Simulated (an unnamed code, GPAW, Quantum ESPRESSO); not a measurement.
# Bands by layer and vacuum level of the (311) face of fcc Al (9-atom slab)

Wanted: the bands by layer, the work function or ionisation potential, and valence spectra of the (311) face of fcc Al (9-atom slab).

Method: DFT, LDA, plane-wave PAW, default files, scalar-relativistic, in the first sound run; inputs show where later runs differ, in the unnamed code, Quantum ESPRESSO 7.5 and GPAW 26.7.0.

## (1) Set-up

The structure is cubic, space group Fm-3m (No. 225). Conventional cell: a = 4.050 Å, b = 4.050 Å, c = 4.050 Å, α = 90.00°, β = 90.00°, γ = 90.00°. Nearest to Al lie 12 Al at 2.86 Å.

As a file:

```cif
data_structure
_symmetry_space_group_name_H-M 'P 1'
_symmetry_Int_Tables_number 1
_cell_length_a 2.8635
_cell_length_b 2.8635
_cell_length_c 2.8635
_cell_angle_alpha 60.000
_cell_angle_beta 60.000
_cell_angle_gamma 60.000
_cell_volume 16.60
loop_
_atom_site_label
_atom_site_type_symbol
_atom_site_fract_x
_atom_site_fract_y
_atom_site_fract_z
_atom_site_occupancy
Al1 Al 0.00000 0.00000 0.00000 1
```

## (2) The crystal that the slab is cut from

The crystal itself, as given and without relaxation, is the reference for what the surface changes.

The input, input.yaml:

```yaml
crystal:
  lattice:
    - [0.0, 2.024805, 2.024805]
    - [2.024805, 0.0, 2.024805]
    - [2.024805, 2.024805, 0.0]
  atoms:
    - { symbol: Al, position: [0.0, 0.0, 0.0] }
kpoints:
  mp_grid: { grid: [16, 16, 16] }
scf:
  occupations: { method: fermi_dirac, width: 0.05 }
  n_extra_bands: 12
hamiltonian:
  xc: lda
  pseudopotentials: { kind: paw }
output:
  forces: true
  stress: true
  efg: { contact_densities: true }
  dos:
    projected: true
    de: 0.05
    e_range: [-30, 12]
    nscf_kmesh: { grid: [24, 24, 24] }
```

The run is started by

```bash
$ dft run input.yaml --threads 4 --pin off --max-ram 12288MiB --backend cpu --events-out ev --progress --plain --runs-dir out
```

Numbers of over 12 decimals in the logs are rounded to 6 here.

The log of the run:

```text
scf.n_extra_bands = 12 over 2 filled bands (N_el = 3.0): the run solves 14 bands
Engine: dft, x86_64-unknown-linux-gnu
Pseudopotentials: kind: paw
Pseudopotential: Al, paw, valence charge 3, recommended cutoff 420 eV (normal), Al.paw
Functional definition: SPW92
  exchange = slater_x
  correlation = pw_c
Crystal: 1 atoms, lattice volume = 16.603 Å³
Basis set: ecut = 420 eV, 331 PW (Γ)
Bands: 14, of which v1, the nominal top of the filled ones, is band 2 counted from 1 (1 counted from 0)
Symmetry: 48 space group operations
Space group: Fm-3m (ITA 225), of the structure as read, at distance tolerance 2.6e-5 Å
k-points: 145 of 4096
Non-local potential: Al, projectors of the file, l = 0: 2, l = 1: 2, l = 2: 1
PAW form: soft (Blöchl's): semilocal exchange-correlation on the pseudo side does not see the compensation charge
PAW frozen core: Al, regenerated for the run's functional, and the local potential with it (the file was generated under x = pbe(κ = 0.804, μ = 0.219515), c = pbe(β = 0.066725))
PAW one-centre angular grid: Al, 110 points (default); XC on 64 Gauss nodes
Initial density: superposition of atomic densities (neutral atoms: chi_scale 0, normalization atom), corrected by the library's trained network
Initial wavefunctions: pseudopotential atomic-orbital guess
Functional: x = slater, c = lda
SCF iter   1: F=—  HF=-512.875454 eV  |F-HF|=—  |Δ(HF+E_count)|=         —  Δρ=3.31e-3  dr2=1.73e-3  ethr=1.77e-3  ⟨swp⟩=4.7  Hψ=12075  notcnv=0  defer=256
preconditioner: auto → none  [metal: Δε(μ)=0.093 eV  Ē_g=24.820 eV  σ=0.050 eV  W_gap=0.42  n_scr=0 (ndim 8)  ℏωp=15.8 eV  f_vac=0.000  D(μ)=0.29/eV (n_scr^D=0)]
SCF iter   2: F=—  HF=-512.874875 eV  |F-HF|=—  |Δ(HF+E_count)|=   5.79e-4  Δρ=1.49e-3  dr2=3.37e-4  ethr=5.75e-5  ⟨swp⟩=1.0  Hψ=3195  notcnv=0  defer=529
SCF iter   3: F=—  HF=-512.874744 eV  |F-HF|=—  |Δ(HF+E_count)|=   1.31e-4  Δρ=5.46e-5  dr2=2.90e-7  ethr=1.12e-5  ⟨swp⟩=1.2  Hψ=1274  notcnv=0  defer=529
SCF iter   4: F=—  HF=-512.874745 eV  |F-HF|=—  |Δ(HF+E_count)|=   2.56e-7  Δρ=6.26e-6  dr2=6.80e-9  ethr=9.68e-9  ⟨swp⟩=1.8  Hψ=1434  notcnv=0  defer=529
iter 5 did not close the SCF: its close was put off for the readings that it lacked (scf_convergence_deferred on its scf_iter line)
SCF iter   5: F=-512.874745 eV  HF=-512.874745 eV  |F-HF|=2.31e-11  |Δ(HF+E_count)|=   3.44e-9  Δρ=5.65e-7  dr2=4.87e-11  ethr=2.27e-10  ⟨swp⟩=1.9  Hψ=1408  notcnv=0  defer=529
SCF iter   6: F=-512.874745 eV  HF=-512.874745 eV  |F-HF|=1.14e-13  |Δ(HF+E_count)|=  2.00e-11  Δρ=2.71e-8  dr2=1.18e-13  ethr=1.62e-12  ⟨swp⟩=6.0  Hψ=9959  notcnv=0
SCF 1 converged in 6 iterations: F = -512.874745 eV  dr2 = 1.18e-13
  greatest PAW one-centre occupation: 0.458 electrons in one spin orbital (limit 2), on the Al atom at site 0 (counted from 0), in its partial waves of l = 0
NSCF: frozen V_eff on 413 k-points
SCF converged after 6 iterations
Free energy (F): -512.874745 eV
Harris-Foulkes:  -512.874745 eV  (|F-HF|=1.14e-13)
Internal energy: -512.872249 eV  (E = F + TS)
E sigma→0 (E₀):  -512.873497 eV
Entropy (-TS):   -0.002496 eV (-2.496 meV/atom)
Fermi energy:    7.710726 eV
--- Per-component energies (eV) ---
  E_band       = 9.848857
  E_kinetic    = 22.734520
  E_local      = 9.169772  (includes V_loc(G=0)·N_el)
  E_nonlocal   = 10.938901
  E_hartree    = 0.099481
  E_xc         = -39.284788
  E_vxc        = -29.233905  (∫ρ·V_xc dr)
  E_paw        = -443.222796  (= ΣΔE_a)
  E_vpaw       = -3.959389  (= ΣTr[D̂ρ^β])
  E_aug_tail   = -0.000004  (compensation charges beyond the density's cutoff)
  E_ewald      = -73.363052
  E_core_change = 0.055717  (= ΣΔE_core)
  E_smearing   = -0.002496  (= −TS)
  E_closure    = -0.000000  (closes the sum)
  Σ components = -512.874745   (vs F -512.874745, Δ=0.00e0)
--- Forces (eV/Å), atoms counted from 1 ---
  atom   1  Al    -0.00000000     0.00000000     0.00000000
  max |Σ_I F_I| component: 7.81e-32 eV/Å
--- Stress (GPa, compression-positive) ---
       -3.739623      -0.000000       0.000000
       -0.000000      -3.739623      -0.000000
        0.000000       0.000000      -3.739623
  P = ⅓ Tr σ = -3.7396 GPa (-37.396 kbar)
--- PAW observables at the nuclei: V_zz in 10²¹ V/m², potentials from the cell's mean, atoms counted from 1 ---
  atom   1  Al V_zz =    -0.000000   η = 0.0000   by run symmetry: forbidden
            electrostatic potential = -1229.657027 V   contact ρ = 9987.598853 e/Å³
--- Band table (eV; the first three rows and the last of 145) ---
  k-point 0: bands = [-3.3809, 20.0981, 20.0981, 20.0981, 21.4863, 21.4863, ... 8 higher]
  k-point 1: bands = [-3.2754, 18.3545, 19.7204, 19.7204, 22.0199, 22.0199, ... 8 higher]
  k-point 2: bands = [-2.9594, 15.8878, 19.1564, 19.1564, 22.2241, 22.9820, ... 8 higher]
  k-point 144: bands = [6.8566, 6.8566, 7.8924, 8.6283, 23.2795, 23.2795, ... 8 higher]
```

Run time: 7.2 s. Hardware: 4 threads of AMD EPYC 9R14 (Zen 4), shared host; peak memory 0.44 GiB; 4.7 s of CPU time.

Numbers from this step:

* free energy: -512.8747 eV
* energy at zero smearing: -512.8735 eV
* smearing term TS: 0.002496 eV
* Fermi energy: 7.711 eV
* symmetry operations: 48
* pressure: -3.740 GPa
* zero of energy: Fermi level
* share of occupied states in no projected shell: 0.0137 of the occupied states in the window
* DOS at the Fermi level: 0.4048 states/eV/cell

The DOS has structure finer than the step of the table below, so its rows give means over 1 eV, whole bins alone (the curve runs from -12.5 to 12.0 eV). Peaks (eV: height): total 11.8: 0.730; Al 3p -2.9: 0.284, 5.6: 0.431; Al 3s -2.8: 0.107, -0.9: 0.125, 0.1: 0.142.

The DOS by E, zero at the Fermi level; means over each step; values in states/eV/cell:

```csv
E (eV),total,Al 3p,Al 3s
-12,0,0,0
-11,0.0313,0.00900,0.0223
-10,0.119,0.0622,0.0564
-9,0.169,0.106,0.0624
-8,0.208,0.138,0.0694
-7,0.243,0.164,0.0779
-6,0.274,0.186,0.0868
-5,0.310,0.214,0.0941
-4,0.327,0.230,0.0940
-3,0.376,0.267,0.104
-2,0.354,0.253,0.0948
-1,0.393,0.264,0.115
0,0.402,0.257,0.124
1,0.430,0.271,0.128
2,0.452,0.278,0.132
3,0.475,0.293,0.127
4,0.503,0.314,0.118
5,0.550,0.360,0.105
6,0.581,0.401,0.0843
7,0.539,0.344,0.0638
8,0.536,0.287,0.0481
9,0.545,0.229,0.0381
10,0.571,0.177,0.0348
11,0.648,0.171,0.0321
```

Recipe: projected DOS times atomic cross section and asymmetry factor (linear light, 0° from the polarisation), occupied states only, Fermi edge at 300 K, a Lorentzian width of 0.1 eV growing by 0.05 eV per eV of binding energy, and a resolution of 0.2 eV. Curves are cut 10 eV under the photon energy, above any shell that the free atom's threshold puts out of reach, or at the lower edge of the window: 11.2 eV at 21.2 eV, 12.6 eV at 60 eV, 12.6 eV at 600 eV, 12.6 eV at 1486.7 eV and 12.6 eV at 5950 eV. Matrix elements of the solid and inelastic losses aren't modelled, nor non-dipole terms, which matter above 3 keV.

Share of each shell in the spectrum's area (%), by photon energy:

```
shell  21.2 eV  60 eV  600 eV  1486.7 eV  5950 eV
Al 3s     80.3   42.9    70.1       86.3     97.0
Al 3p     19.7   57.1    29.9       13.7      3.0
```

At this lattice the functional leaves a pressure of -3.7 GPa, which narrows the bands against the functional's own equilibrium. At the Fermi level the DOS is 0.40 states/eV a cell, and on the broadened curves Al 3p holds 63 % of the total there.

## (3) Relaxing the atoms

System of this step: Al. The cell holds 9 atoms: 9 Al. Its edges and angles: a = 2.864 Å, b = 6.403 Å, c = 25.768 Å, α = 90.0°, β = 90.0°, γ = 132.1°. It derives from Al. How the cell was made: stoichiometric; both faces alike. Regions: L1, 1 atom (1 Al); L2, 1 atom (1 Al); L3, 1 atom (1 Al); mid, 3 atoms (3 Al); rest, 3 atoms (3 Al). Vacuum lies along c.

Levels and vacuum steps follow bond lengths, so the atoms are relaxed first. 3 atoms are held to stand for the bulk.

The input, input.yaml:

```yaml
crystal:
  lattice:
    - [2.8635066922, 0.0, 0.0]
    - [-4.2952600382, 4.7485886413, 0.0]
    - [0.0, 0.0, 25.7680268489]
  atoms:
    - { symbol: Al, position: [0.636363636, 0.757575758, 0.689537734] }
    - { symbol: Al, position: [0.454545455, 0.303030303, 0.642153301] }
    - { symbol: Al, position: [0.272727273, 0.848484848, 0.594768867] }
    - { symbol: Al, position: [0.090909091, 0.393939394, 0.547384434] }
    - { symbol: Al, position: [0.909090909, 0.939393939, 0.5] }
    - { symbol: Al, position: [0.727272727, 0.484848485, 0.452615566] }
    - { symbol: Al, position: [0.545454545, 0.03030303, 0.405231133] }
    - { symbol: Al, position: [0.363636364, 0.575757576, 0.357846699] }
    - { symbol: Al, position: [0.181818182, 0.121212121, 0.310462266] }
kpoints:
  mp_grid: { grid: [14, 14, 1] }
scf:
  occupations: { method: fermi_dirac, width: 0.05 }
  n_extra_bands: 9
hamiltonian:
  xc: lda
  pseudopotentials: { kind: paw }
output:
  forces: true
  write_potential: true
  volumetric_format: []
relax:
  f_tol: 0.03
  max_steps: 45
  constraints: [{ sites: [3, 4, 5] }]
```

The log of the run:

```text
[...]
Crystal: 9 atoms, lattice volume = 350.384 Å³
Basis set: ecut = 420 eV, 6861 PW (Γ)
Bands: 23, of which v1, the nominal top of the filled ones, is band 14 counted from 1 (13 counted from 0)
Symmetry: 4 space group operations
[...]
k-points: 57 of 196
[...]
SCF iter   1: F=—  HF=-4613.848043 eV  |F-HF|=—  |Δ(HF+E_count)|=         —  Δρ=2.34e-3  dr2=2.13e-2  ethr=1.77e-3  ⟨swp⟩=10.2  Hψ=9285  notcnv=0  defer=13
[...]
SCF iter   6: F=-4613.842166 eV  HF=-4613.842166 eV  |F-HF|=2.82e-10  |Δ(HF+E_count)|=   7.33e-8  Δρ=8.03e-7  dr2=3.69e-9  ethr=4.18e-10  ⟨swp⟩=8.1  Hψ=9004  notcnv=0
SCF 1 converged in 6 iterations: F = -4613.842166 eV  dr2 = 3.69e-9
[...]
relax step   1: F+E_penalty+E_count = -4613.84216564 eV  Δ(F+E_penalty+E_count) = +0.000e0 eV  max|allowed force component| = 2.356e-1 eV/Å  Δτ_max = 0.0000 Å  (6 SCF iters, dr2 threshold 2.25e-5 eV, accepted)
[...]
iter 1 solved again at ethr=2.72e-4 eV; its pass at ethr=3.10e-3 eV (dr2=7.36e-2 eV) is discarded
[...]
SCF iter   5: F=-4613.878682 eV  HF=-4613.878682 eV  |F-HF|=8.78e-8  |Δ(HF+E_count)|=   7.24e-7  Δρ=8.14e-6  dr2=5.46e-7  ethr=1.28e-8  ⟨swp⟩=12.4  Hψ=10349  notcnv=0
SCF 2 converged in 5 iterations: F = -4613.878682 eV  dr2 = 5.46e-7
  Residual-converged pass: ⟨swp⟩=1.0  Hψ=1541  notcnv=0  max |occ|·‖R‖ = 7.0e-9 eV (tolerance 1.0e-8 eV)  dr2=5.46e-7  dr2_onsite=6.67e-9  max |Δocc| = 2.2e-10
[...]
relax step   2: F+E_penalty+E_count = -4613.87868163 eV  Δ(F+E_penalty+E_count) = -3.652e-2 eV  max|allowed force component| = 7.075e-2 eV/Å  Δτ_max = 0.1467 Å  (5 SCF iters, dr2 threshold 3.47e-6 eV, accepted)
SCF iter   1: F=—  HF=-4613.883518 eV  |F-HF|=—  |Δ(HF+E_count)|=         —  Δρ=6.79e-4  dr2=5.13e-3  ethr=2.08e-4  ⟨swp⟩=3.1  Hψ=3721  notcnv=0  defer=126
[...]
SCF iter   5: F=-4613.882356 eV  HF=-4613.882356 eV  |F-HF|=9.83e-9  |Δ(HF+E_count)|=   1.63e-7  Δρ=3.11e-6  dr2=7.78e-8  ethr=3.70e-10  ⟨swp⟩=11.4  Hψ=9458  notcnv=0
SCF 3 converged in 5 iterations: F = -4613.882356 eV  dr2 = 7.78e-8
relax step   3: F+E_penalty+E_count = -4613.88235633 eV  Δ(F+E_penalty+E_count) = -3.675e-3 eV  max|allowed force component| = 1.625e-2 eV/Å  Δτ_max = 0.0316 Å  (5 SCF iters, accepted)
NSCF: frozen V_eff on 57 k-points
the band table was solved once a step of the walk had ended and its energy, with any forces and stress, was formed, with the checks that follow a solve (11338 applications of the Hamiltonian). They found nothing against the state; the energy, forces and stress were not computed again (output.eigenvalues in the input reference)
WARN: The output density's exchange-correlation potential varies sharply where the density is thin. Do not read a vacuum level from v_tot or v_xc, or from such a field of the output density. On a cell that repeats whose density bears no net charge and no dipole along the vacuum's axis use v_es (v_loc + v_h of the components); under efield.dipole_correction with no amplitude use v_es + v_field, which holds any externa [...]
SCF converged after 5 iterations
Free energy (F): -4613.882356 eV
[...]
Internal energy: -4613.846365 eV  (E = F + TS)
E sigma→0 (E₀):  -4613.864361 eV
Entropy (-TS):   -0.035991 eV (-3.999 meV/atom)
Fermi energy:    0.725275 eV
[...]
--- Forces (eV/Å), atoms counted from 1 ---
  atom   1  Al     0.00000000     0.01624578    -0.00358440
  atom   2  Al    -0.00000000    -0.00112264     0.00898722
  atom   3  Al    -0.00000000    -0.01107450    -0.00110667
  atom   4  Al     0.00000000     0.00831352    -0.04801243
  atom   5  Al     0.00000000     0.00000000     0.00000000
  atom   6  Al    -0.00000000    -0.00831352     0.04801243
  atom   7  Al     0.00000000     0.01107450     0.00110667
  atom   8  Al     0.00000000     0.00112264    -0.00898722
  atom   9  Al    -0.00000000    -0.01624578     0.00358440
  max |Σ_I F_I| component: 6.07e-18 eV/Å
--- Band table (eV; the first three rows and the last of 57) ---
  k-point 0: bands = [... 10 lower, -1.6731, -1.2743, -0.0712, -0.0283, 0.3464, 1.8404, 2.3227, 3.0581, ... 5 higher]
  k-point 1: bands = [... 10 lower, -1.8613, -0.7816, -0.5331, -0.0087, 0.9897, 1.4178, 2.4963, 3.3801, ... 5 higher]
  k-point 2: bands = [... 10 lower, -1.4942, -0.9262, -0.0497, 0.2521, 0.9083, 1.7847, 2.7093, 3.0812, ... 5 higher]
  k-point 56: bands = [... 10 lower, -0.6311, -0.4333, 0.1190, 0.4558, 0.9279, 1.2145, 1.4672, 1.9387, ... 5 higher]
--- Relaxed structure (3 steps of the walk, 3 accepted, 0 SCFs on fresh bases) ---
  F+E_penalty+E_count = -4613.88235633 eV   max|allowed force component| = 1.625e-2 eV/Å
  atoms:
    - { symbol: Al, position: [0.640218, 0.760145, 0.683902] }
    - { symbol: Al, position: [0.455842, 0.303895, 0.642601] }
    - { symbol: Al, position: [0.274565, 0.849710, 0.591703] }
    - { symbol: Al, position: [0.090909, 0.393939, 0.547384] }
    - { symbol: Al, position: [0.909091, 0.939394, 0.500000] }
    - { symbol: Al, position: [0.727273, 0.484848, 0.452616] }
    - { symbol: Al, position: [0.543617, 0.029078, 0.408297] }
    - { symbol: Al, position: [0.362339, 0.574893, 0.357399] }
    - { symbol: Al, position: [0.177964, 0.118643, 0.316098] }
```

Wall time 14 s (4 threads); peak memory 0.96 GiB.

Relaxation path:

| step | energy less that of the first step (eV) | largest force component (eV/Å) |
| --- | --- | --- |
| 1 | 0.0000 | 0.2356 |
| 2 | -0.0365 | 0.0708 |
| 3 | -0.0402 | 0.0162 |

The run keeps the 4 symmetry operations that it works with, so distortions that break them were not tested.

The atoms that moved most (Å):

| atom | dx | dy | dz | length |
| --- | --- | --- | --- | --- |
| Al9 | 0.000 | -0.012 | 0.145 | 0.146 |
| Al1 | 0.000 | 0.012 | -0.145 | 0.146 |
| Al3 | 0.000 | 0.006 | -0.079 | 0.079 |
| Al7 | 0.000 | -0.006 | 0.079 | 0.079 |
| Al8 | 0.000 | -0.004 | -0.012 | 0.012 |
| Al2 | 0.000 | 0.004 | 0.012 | 0.012 |

This step gave:

- free energy: -4613.8824 eV
- energy at zero smearing: -4613.8644 eV
- smearing term TS: 0.03599 eV
- Fermi energy: 0.7253 eV
- symmetry operations: 4
- work function, upper face: 4.484 eV
- work function, lower face: 4.484 eV

The relaxation ends 4.5 meV an atom lower, with a largest force component of 0.016 eV/Å on the free atoms.

(Continued in part 2 of 7.)

[Logs are printed without paths, hosts, clocks, repeated set-up lines and the standing remarks that a program may print on its own settings, such as how far it seeks lower states.]

[Hosts, paths, dates, database ids (printed as entryN), source tags and the programs' standing remarks are cut or masked in the printed files.]

[Maps of the electrostatic potential energy from the unnamed code leave out the sawtooth potential of an applied field or a dipole correction, so their vacuum need not be flat; work functions include it.]
